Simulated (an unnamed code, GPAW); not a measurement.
# Accuracy in the optics of TlS3Br (model structure)

Aim: to see which settings the spectrum of TlS3Br (model structure) depends on. The structure is a model built here, which may or may not match a known phase. It was built so: All I replaced by Br and O replaced by S in the R3m structure of TlIO3. The cell is first relaxed with the unnamed code.

Method: DFT, PBE, plane-wave PAW (GPAW data sets), scalar-relativistic, RPA, optical limit, in GPAW 26.7.0.

## Step 1: Set-up

Symmetry: R3m, No. 160, trigonal system. The conventional cell has a = 7.455 Å, b = 7.455 Å, c = 9.424 Å, α = 90.00°, β = 90.00°, γ = 120.00°. Nearest to Tl lie 3 S at 3.48 Å. Br has 3 S at 2.15 Å nearest. Nearest to S lie 1 Br at 2.15 Å. All I replaced by Br and O replaced by S in the R3m structure of TlIO3. Farther neighbours and most contacts between anions are not listed.

Coordinates:

```cif
data_structure
_symmetry_space_group_name_H-M 'P 1'
_symmetry_Int_Tables_number 1
_cell_length_a 5.3284
_cell_length_b 5.3284
_cell_length_c 5.3284
_cell_angle_alpha 88.777
_cell_angle_beta 88.777
_cell_angle_gamma 88.777
_cell_volume 151.18
loop_
_atom_site_label
_atom_site_type_symbol
_atom_site_fract_x
_atom_site_fract_y
_atom_site_fract_z
_atom_site_occupancy
Tl1 Tl 0.00875 0.00875 0.00875 1
Br2 Br 0.50187 0.50187 0.50187 1
S3 S 0.46190 0.46190 0.90329 1
S4 S 0.46190 0.90329 0.46190 1
S5 S 0.90329 0.46190 0.46190 1
```

## Step 2: Relaxation

Spectra hang on bond lengths, so the cell is first brought to its minimum.

This step: DFT, PBE, plane-wave PAW, default files, scalar-relativistic, relaxation (unnamed code).

The input, input.yaml:

```yaml
crystal:
  lattice:
    - [3.7273484, 2.1519856, 3.14134488]
    - [-3.7273484, 2.1519856, 3.14134488]
    - [0.0, -4.30397121, 3.14134488]
  atoms:
    - { symbol: Tl, position: [0.00875085, 0.00875085, 0.00875085] }
    - { symbol: Br, position: [0.50186733, 0.50186733, 0.50186733] }
    - { symbol: S, position: [0.46189709, 0.46189709, 0.90328765] }
    - { symbol: S, position: [0.46189709, 0.90328765, 0.46189709] }
    - { symbol: S, position: [0.90328765, 0.46189709, 0.46189709] }
kpoints:
  mp_grid: { grid: [4, 4, 4] }
scf:
  occupations: { method: fermi_dirac, width: 0.05 }
hamiltonian:
  xc: pbe
output:
  forces: true
  stress: true
relax:
  f_tol: 0.02
  max_steps: 50
  cell: {}
```

Run with:

```console
dft run input.yaml --threads 1 --pin off --max-ram 4096MiB --backend cpu --events-out ev --progress --plain --runs-dir out
```

Numbers of over 12 decimals in the logs are rounded to 6 here.

The program printed:

```text
Engine: dft, aarch64-unknown-linux-gnu
Pseudopotentials: kind: paw
Pseudopotential: Tl, paw, valence charge 13, recommended cutoff 420 eV (normal), Tl.paw
Pseudopotential: Br, paw, valence charge 7, recommended cutoff 420 eV (normal), Br.paw
Pseudopotential: S, paw, valence charge 6, recommended cutoff 420 eV (normal), S.paw
Functional definition: PBE
  parameter kappa = 0.804
[...]
cell:  # Å, volume = 171.2523 Å³
    - [3.851904, 2.223898, 3.331922]
    - [-3.851904, 2.223898, 3.331922]
    - [5.61498368595722e-18, -4.447796, 3.331922]
  atoms:
    - { symbol: Tl, position: [-0.053646, -0.053646, -0.053646] }
    - { symbol: Br, position: [0.641777, 0.641777, 0.641777] }
    - { symbol: S, position: [0.341226, 0.341226, 1.067117] }
    - { symbol: S, position: [0.341226, 1.067117, 0.341226] }
    - { symbol: S, position: [1.067117, 0.341226, 0.341226] }
[key lines of the parts left out:]
SCF converged after 5 iterations
Free energy (F): -16933.338925 eV
Fermi energy:    3.025536 eV
P = ⅓ Tr σ = 0.0063 GPa (0.063 kbar)
```

Elapsed: 79 s, on 1 thread of Arm Neoverse V2, shared host; peak memory 0.36 GiB.

Step by step (22 of 23):

| step | energy less that of the first step (eV) | largest force component (eV/Å) | pressure (GPa) | volume (Å³) |
| --- | --- | --- | --- | --- |
| 1 | 0.0000 | 1.2648 | 1.83 | 151.18 |
| 2 | -0.4113 | 0.2047 | -0.34 | 152.47 |
| 3 | -0.5560 | 0.1186 | -0.51 | 148.91 |
| 4 | -0.7379 | 0.2928 | 0.52 | 139.88 |
| 5 | -0.8706 | 0.4113 | 1.28 | 136.82 |
| 6 | -0.9885 | 0.7008 | 1.95 | 137.97 |
| 7 | -1.3013 | 1.9369 | 3.80 | 139.03 |
| 8 | -2.1083 | 0.4561 | 5.92 | 140.52 |
| 9 | -2.7795 | 0.3424 | 1.81 | 158.64 |
| 10 | -2.9084 | 1.3495 | 1.49 | 178.56 |
| 11 | -3.0894 | 0.8019 | 0.92 | 179.03 |
| 13 | -3.2339 | 0.2334 | 0.09 | 177.67 |
| 14 | -3.2872 | 0.2779 | -0.06 | 172.85 |
| 15 | -3.3507 | 0.3611 | 0.09 | 167.45 |
| 16 | -3.3813 | 0.2456 | 0.66 | 163.54 |
| 17 | -3.3823 | 0.1290 | -0.16 | 168.48 |
| 18 | -3.4016 | 0.0796 | 0.12 | 168.27 |
| 19 | -3.3348 | 0.6221 | 0.31 | 166.33 |
| 20 | -3.4082 | 0.0240 | 0.02 | 169.53 |
| 21 | -3.4091 | 0.0155 | 0.02 | 170.86 |
| 22 | -3.4092 | 0.0037 | 0.00 | 171.25 |
| 23* | -3.4108 | 0.0035 | 0.01 | 171.25 |

Relaxation steps marked * repeat the geometry before them on a plane-wave basis chosen anew for their cell, so energy and pressure can jump there. Other such steps can lie between the rows shown. Relaxation step 19 was tried and not accepted.

Forces are held to the 6 operations that the run works with; a distortion that breaks them can't arise in this run.

| conventional cell, symmetrised | before | after | change |
| --- | --- | --- | --- |
| a (Å) | 7.455 | 7.704 | +3.3 % |
| b (Å) | 7.455 | 7.704 | +3.3 % |
| c (Å) | 9.424 | 9.996 | +6.1 % |
| volume (Å³/atom) | 30.24 | 34.25 | +13.3 % |

The atoms that moved most (Å, as changes of fractional coordinates times the final cell):

| atom | dx | dy | dz | length |
| --- | --- | --- | --- | --- |
| Br2 | 0.000 | 0.000 | 1.399 | 1.399 |
| S4 | -1.096 | 0.633 | -0.258 | 1.291 |
| S5 | 1.096 | 0.633 | -0.258 | 1.291 |
| S3 | 0.000 | -1.265 | -0.258 | 1.291 |
| Tl1 | 0.000 | 0.000 | -0.624 | 0.624 |

The relaxed structure:

```xyz
5
Lattice="3.8519 2.2239 3.3319 -3.8519 2.2239 3.3319 0.0000 -4.4478 3.3319" Properties=species:S:1:pos:R:3 pbc="T T T"
Tl    0.0000    0.0000   -0.5362
Br    0.0000    0.0000    6.4150
S     0.0000   -3.2286    5.8294
S    -2.7961    1.6143    5.8294
S     2.7961    1.6143    5.8294
```

The relaxation ends with a largest force component of 0.0035 eV/Å and a pressure of 0.01 GPa.

## Step 3: Ground state

The self-consistent density comes first; it also tells whether there is a gap, which decides the occupations and the need for a Drude term.

This step: DFT, PBE, plane-wave PAW (GPAW data sets), scalar-relativistic, ground state (GPAW 26.7.0).

The input, gs.py:

```python
from ase import Atoms
from ase.dft.bandgap import bandgap
from gpaw import GPAW, PW, FermiDirac

atoms = Atoms(['Tl', 'Br', 'S', 'S', 'S'],
              cell=[[3.85190443, 2.22389806, 3.33192196],
                    [-3.85190443, 2.22389806, 3.33192196],
                    [0.00000000, -4.44779612, 3.33192195]],
              scaled_positions=[[0.94635365, 0.94635365, 0.94635365],
                                [0.64177659, 0.64177659, 0.64177659],
                                [0.34122635, 0.34122635, 0.06711708],
                                [0.34122635, 0.06711708, 0.34122635],
                                [0.06711708, 0.34122635, 0.34122635]],
              pbc=[True, True, True])
atoms.calc = GPAW(mode=PW(400), xc='PBE', kpts={'size': (4, 4, 4), 'gamma': True},
                  occupations=FermiDirac(0.05), maxiter=150, txt='gs.txt')
print('energy (eV)', atoms.get_potential_energy())
print('Fermi level (eV)', atoms.calc.get_fermi_level())
print('valence electrons', atoms.calc.get_number_of_electrons())
print('gap (eV)', bandgap(atoms.calc, output=None)[0])
print('direct gap (eV)', bandgap(atoms.calc, direct=True, output=None)[0])
atoms.calc.write('gs.gpw')
```

Run with:

```console
OMP_NUM_THREADS=1 python gs.py
```

The program printed:

```text
__  _  _
 | _ |_)|_||  |
 |__||  | ||/\| - 26.7.0

Versions:
  Python: 3.12.14
  ASE:    3.29.0
  Numpy:  2.5.5
  Scipy:  1.18.1
  Libxc:  7.0.0

Input parameters:
  mode=PW(ecut=400.0),
  kpts=MonkhorstPack(size=(4, 4, 4), gamma=True),
  maxiter=150,
  occupations=Occupations(name='fermi-dirac', width=0.05, fixmagmom=False),
  xc=XC(name='PBE')

Diagonalizing LCAO Hamiltonian
Converting LCAO to pw mode

          Tl

[...]
|         23 |         5.820 |     0.000 |
|         24 |         6.448 |     0.000 |

Gap: 1.600 eV
Transition (v -> c):
  (s=0, k=23, n=18, [0.50, 0.50, 0.50]) -> (s=0, k=14, n=19, [0.50, 0.00, 0.00])
Direct/indirect transitions are different
Direct gap: 1.742 eV
Transition at: (s=0, k=2, n=18, [0.00, 0.00, 0.50])

--- standard output ---
energy (eV) -16.036799
Fermi level (eV) 2.049486
valence electrons 38.0
gap (eV) 1.600070
direct gap (eV) 1.741885
[key lines of the parts left out:]
Converged in 9 steps
Free energy:     -16.036799
dipole moment: (-0.000000, 0.000000, 10.121357)  # |e|*Ang
```

Numbers from this step:

| Quantity | Value |
| --- | --- |
| energy | -16.04 eV |
| Fermi energy | 2.049 eV |
| gap on the k-mesh | 1.600 eV |
| direct gap on the mesh | 1.742 eV |
| electrons | 38 |

There is a gap, 1.60 eV on this mesh (points off the mesh can give less), so no carriers' term is needed.

## Step 4: Bands for the response

At the fixed density, many empty bands are solved on the mesh of the response, since the spectrum sums over them.

This step: DFT, PBE, plane-wave PAW (GPAW data sets), scalar-relativistic, bands at fixed density (GPAW 26.7.0).

The input, nscf.py:

```python
from ase.dft.bandgap import bandgap
from gpaw import GPAW, FermiDirac

calc = GPAW('gs.gpw').fixed_density(kpts={'size': (6, 6, 6), 'gamma': True}, nbands=80, convergence={'bands': 74},
                                    occupations=FermiDirac(0.001), txt='nscf.txt')
print('gap (eV)', bandgap(calc, output=None)[0])
print('direct gap (eV)', bandgap(calc, direct=True, output=None)[0])
print('top band over the Fermi level (eV)', min(calc.get_eigenvalues(kpt=k)[73] for k in range(len(calc.get_ibz_k_points()))) - calc.get_fermi_level())
calc.write('full.gpw', mode='all')
```

Run with:

```console
OMP_NUM_THREADS=1 python nscf.py
```

The program printed:

```text
Diagonalizing LCAO Hamiltonian
Converting LCAO to pw mode
convergence criteria:
- Maximum integral of absolute [eigenst]ate change: 4e-08 eV^2 / valence electron
maximum number of iterations: 150

SCF iterations
|iter     |      energy | eigst |  dens |
|iter:   1||             | +3.51 |       |
|iter:   2||             | +2.33 |       |
|iter:   3||             | +1.45 |       |
[...]
|iter:  18||             | -6.86 |       |
|iter:  19||             | -7.16 |       |
|iter:  20||             | -7.49c|       |
SCF steps: 20
  __  _  _
 | _ |_)|_||  |
 |__||  | ||/\| - 26.7.0

Versions:
  Python: 3.12.14
  ASE:    3.29.0
  Numpy:  2.5.5
  Scipy:  1.18.1
  Libxc:  7.0.0

Input parameters:
  mode=PW(ecut=400.0),
  convergence={'bands': 74},
  gpts=array([27, 27, 27]),
  kpts=MonkhorstPack(size=(6, 6, 6), gamma=True),
  maxiter=150,
  nbands=80,
  occupations=Occupations(name='fermi-dirac', width=0.001, fixmagmom=False),
  parallel={},
  xc=XC(name='PBE')

--- standard output ---
gap (eV) 1.600070
direct gap (eV) 1.741885
top band over the Fermi level (eV) 23.102205
```

## Step 5: Dielectric function, RPA

Transitions between filled and empty bands, summed over the zone, give the optical response, so mesh, band count and broadening shape it.

The induced potential is part of this response.

This step: DFT, PBE, plane-wave PAW (GPAW data sets), scalar-relativistic, RPA, optical limit (GPAW 26.7.0).

The input, df.py:

```python
from gpaw.response.df import DielectricFunction

df = DielectricFunction('full.gpw', frequencies={'type': 'nonlinear', 'domega0': 0.03, 'omega2': 8},
                        ecut=50,
                        eta=0.05,
                        nbands=74,
                        txt='df.txt')
for direction in ['x', 'z']:
    df.get_dielectric_function(xc='RPA', direction=direction, filename=f'df_{direction}.csv')
```

Run with:

```console
OMP_NUM_THREADS=1 python df.py
```

The program printed:

```text
Using integrator: PointIntegrator
NonLinearFrequencyDescriptor(from 0.000 to 42.001 eV, 442 points)
Nonperiodic BCs:  [False False False]
Using integrator: PointIntegrator
NonLinearFrequencyDescriptor(from 0.000 to 42.001 eV, 442 points)
Nonperiodic BCs:  [False False False]

Calculating chi0 body with:
    Ground state adapter containing:
    Number of spins: 1
    Number of kpoints: 216
    Number of irreducible kpoints: 68
    Number of completely occupied states: 19
    Number of partially occupied states: 19

    Linear response parametrization:
    q_c: [0.0, 0.0, 0.0]
[...]
Calculating chi0 optical extensions with:
    Ground state adapter containing:
    Number of spins: 1
    Number of kpoints: 216
    Number of irreducible kpoints: 68
    Number of completely occupied states: 19
    Number of partially occupied states: 19

    Linear response parametrization:
    Number of frequency points: 442
    Planewave cutoff: 50.0
    Number of bands: 74
    Number of planewaves: 147
    Broadening (eta): 0.05
Integrating chi0 head and wings.

Symmetries of q_c:
    Direct symmetries (Uq -> q): 2
    Indirect symmetries (TUq -> q): 2
In total 4 allowed symmetries.

68 groups of equivalent kpoints. 68.518519% reduction.

Integral kind: spectral function wings
```

Numbers from this step:

- electronic dielectric constant ε∞, mean over x, y and z (by symmetry where fewer were run): 4.297
- centre of weight of the strongest loss peak in the window: 17.78 eV

The Im ε has structure finer than the step of the table below, so its rows give means over 0.5 eV, whole bins alone (the curve runs from 0 to 23.0 eV). Peaks (eV: height): E ∥ x 3.38: 8.59, 7.97: 3.74, 8.96: 3.05, 10.24: 3.75; E ∥ z 5.47: 7.08, 6.49: 18.6, 8.77: 3.05.

Sum at mesh points, not converged in k; values under the direct gap are tails of Lorentzian lines. Table of Im ε by photon energy; means over each step:

| photon energy (eV) | E ∥ x | E ∥ z |
| --- | --- | --- |
| 0.5 | 0.0120 | 0.00936 |
| 1.0 | 0.0296 | 0.0230 |
| 1.5 | 0.0848 | 0.0688 |
| 2.0 | 0.699 | 0.554 |
| 2.5 | 2.35 | 1.95 |
| 3.0 | 5.22 | 2.86 |
| 3.5 | 6.82 | 1.95 |
| 4.0 | 2.26 | 2.60 |
| 4.5 | 1.09 | 3.38 |
| 5.0 | 1.01 | 4.31 |
| 5.5 | 0.861 | 4.90 |
| 6.0 | 0.756 | 2.44 |
| 6.5 | 0.947 | 7.00 |
| 7.0 | 1.47 | 0.747 |
| 7.5 | 3.11 | 0.746 |
| 8.0 | 3.51 | 1.52 |
| 8.5 | 2.53 | 2.20 |
| 9.0 | 2.66 | 2.72 |
| 9.5 | 2.10 | 1.03 |
| 10.0 | 2.00 | 0.773 |
| 10.5 | 2.76 | 0.665 |
| 11.0 | 1.49 | 0.693 |
| 11.5 | 1.50 | 0.632 |
| 12.0 | 1.83 | 0.948 |
| 12.5 | 1.86 | 1.39 |
| 13.0 | 1.76 | 1.17 |
| 13.5 | 1.36 | 0.896 |
| 14.0 | 1.45 | 1.05 |
| 14.5 | 1.22 | 1.17 |
| 15.0 | 1.19 | 1.26 |
| 15.5 | 1.26 | 1.17 |
| 16.0 | 0.995 | 0.631 |
| 16.5 | 0.642 | 0.612 |
| 17.0 | 0.533 | 0.761 |
| 17.5 | 0.519 | 0.853 |
| 18.0 | 0.515 | 0.644 |
| 18.5 | 0.478 | 0.722 |
| 19.0 | 0.413 | 0.697 |
| 19.5 | 0.406 | 0.634 |
| 20.0 | 0.379 | 0.598 |
| 20.5 | 0.343 | 0.570 |
| 21.0 | 0.324 | 0.527 |
| 21.5 | 0.334 | 0.505 |
| 22.0 | 0.331 | 0.492 |
| 22.5 | 0.339 | 0.482 |

## Step 6: ALDA kernel

The adiabatic LDA kernel adds short-range exchange and correlation to the response; in crystals it binds no excitons.

This step: DFT, PBE, plane-wave PAW (GPAW data sets), scalar-relativistic, linear-response TDDFT with the ALDA kernel, optical limit (GPAW 26.7.0).

Edit df.py of step 5 so:

```diff
@@ -7,3 +7,3 @@
                         txt='df.txt')
-for direction in ['x', 'z']:
-    df.get_dielectric_function(xc='RPA', direction=direction, filename=f'df_{direction}.csv')
+for direction in ['x']:
+    df.get_dielectric_function(xc='ALDA', direction=direction, filename=f'df_{direction}.csv')
```

Run with:

```console
OMP_NUM_THREADS=1 python df.py
```

The program printed:

```text
Using integrator: PointIntegrator
NonLinearFrequencyDescriptor(from 0.000 to 42.001 eV, 442 points)
Nonperiodic BCs:  [False False False]
Using integrator: PointIntegrator
NonLinearFrequencyDescriptor(from 0.000 to 42.001 eV, 442 points)
Nonperiodic BCs:  [False False False]

Calculating chi0 body with:
    Ground state adapter containing:
    Number of spins: 1
    Number of kpoints: 216
    Number of irreducible kpoints: 68
    Number of completely occupied states: 19
    Number of partially occupied states: 19

    Linear response parametrization:
    q_c: [0.0, 0.0, 0.0]
[...]
Calculating chi0 optical extensions with:
    Ground state adapter containing:
    Number of spins: 1
    Number of kpoints: 216
    Number of irreducible kpoints: 68
    Number of completely occupied states: 19
    Number of partially occupied states: 19

    Linear response parametrization:
    Number of frequency points: 442
    Planewave cutoff: 50.0
    Number of bands: 74
    Number of planewaves: 147
    Broadening (eta): 0.05
Integrating chi0 head and wings.

Symmetries of q_c:
    Direct symmetries (Uq -> q): 2
    Indirect symmetries (TUq -> q): 2
In total 4 allowed symmetries.

68 groups of equivalent kpoints. 68.518519% reduction.

Integral kind: spectral function wings
```

Numbers from this step:

- electronic dielectric constant ε∞ along x: 4.612
- centre of weight of the strongest loss peak in the window: 17.68 eV

The Im ε has structure finer than the step of the table below, so its rows give means over 0.5 eV, whole bins alone (the curve runs from 0 to 23.0 eV). Peaks (eV: height): base run 3.38: 8.59, 7.97: 3.74, 8.96: 3.05, 10.24: 3.75; ALDA kernel 3.38: 9.58, 7.91: 4.28, 8.89: 3.72, 10.17: 3.57, 11.71: 2.40.

The runs together. Im ε against photon energy; means over each step:

| photon energy (eV) | base run | ALDA kernel |
| --- | --- | --- |
| 0.5 | 0.0120 | 0.0129 |
| 1.0 | 0.0296 | 0.0320 |
| 1.5 | 0.0848 | 0.0915 |
| 2.0 | 0.699 | 0.743 |
| 2.5 | 2.35 | 2.59 |
| 3.0 | 5.22 | 5.78 |
| 3.5 | 6.82 | 7.13 |
| 4.0 | 2.26 | 2.06 |
| 4.5 | 1.09 | 1.11 |
| 5.0 | 1.01 | 1.05 |
| 5.5 | 0.861 | 0.922 |
| 6.0 | 0.756 | 1.19 |
| 6.5 | 0.947 | 1.05 |
| 7.0 | 1.47 | 2.00 |
| 7.5 | 3.11 | 3.66 |
| 8.0 | 3.51 | 4.09 |
| 8.5 | 2.53 | 2.87 |
| 9.0 | 2.66 | 3.10 |
| 9.5 | 2.10 | 2.16 |
| 10.0 | 2.00 | 2.59 |
| 10.5 | 2.76 | 2.19 |
| 11.0 | 1.49 | 1.56 |
| 11.5 | 1.50 | 1.98 |
| 12.0 | 1.83 | 2.09 |
| 12.5 | 1.86 | 1.97 |
| 13.0 | 1.76 | 1.67 |
| 13.5 | 1.36 | 1.48 |
| 14.0 | 1.45 | 1.47 |
| 14.5 | 1.22 | 1.14 |
| 15.0 | 1.19 | 1.15 |
| 15.5 | 1.26 | 1.25 |
| 16.0 | 0.995 | 0.823 |
| 16.5 | 0.642 | 0.556 |
| 17.0 | 0.533 | 0.497 |
| 17.5 | 0.519 | 0.496 |
| 18.0 | 0.515 | 0.490 |
| 18.5 | 0.478 | 0.406 |
| 19.0 | 0.413 | 0.369 |
| 19.5 | 0.406 | 0.373 |
| 20.0 | 0.379 | 0.354 |
| 20.5 | 0.343 | 0.325 |
| 21.0 | 0.324 | 0.315 |
| 21.5 | 0.334 | 0.333 |
| 22.0 | 0.331 | 0.326 |
| 22.5 | 0.339 | 0.330 |

ε∞ along x goes from 4.36 to 4.61 and the centre of weight of the strongest loss peak goes from 17.8 to 17.7 eV.

(Part 1 of 2 ends here.)

[Machine, clock and banner lines and Python warnings are left out of the logs.]

[Logs are printed without paths, hosts, clocks, repeated set-up lines and the standing remarks that a program may print on its own settings, such as how far it seeks lower states.]

[Hosts, paths, dates, database ids (printed as entryN), source tags and the programs' standing remarks are cut or masked in the printed files.]
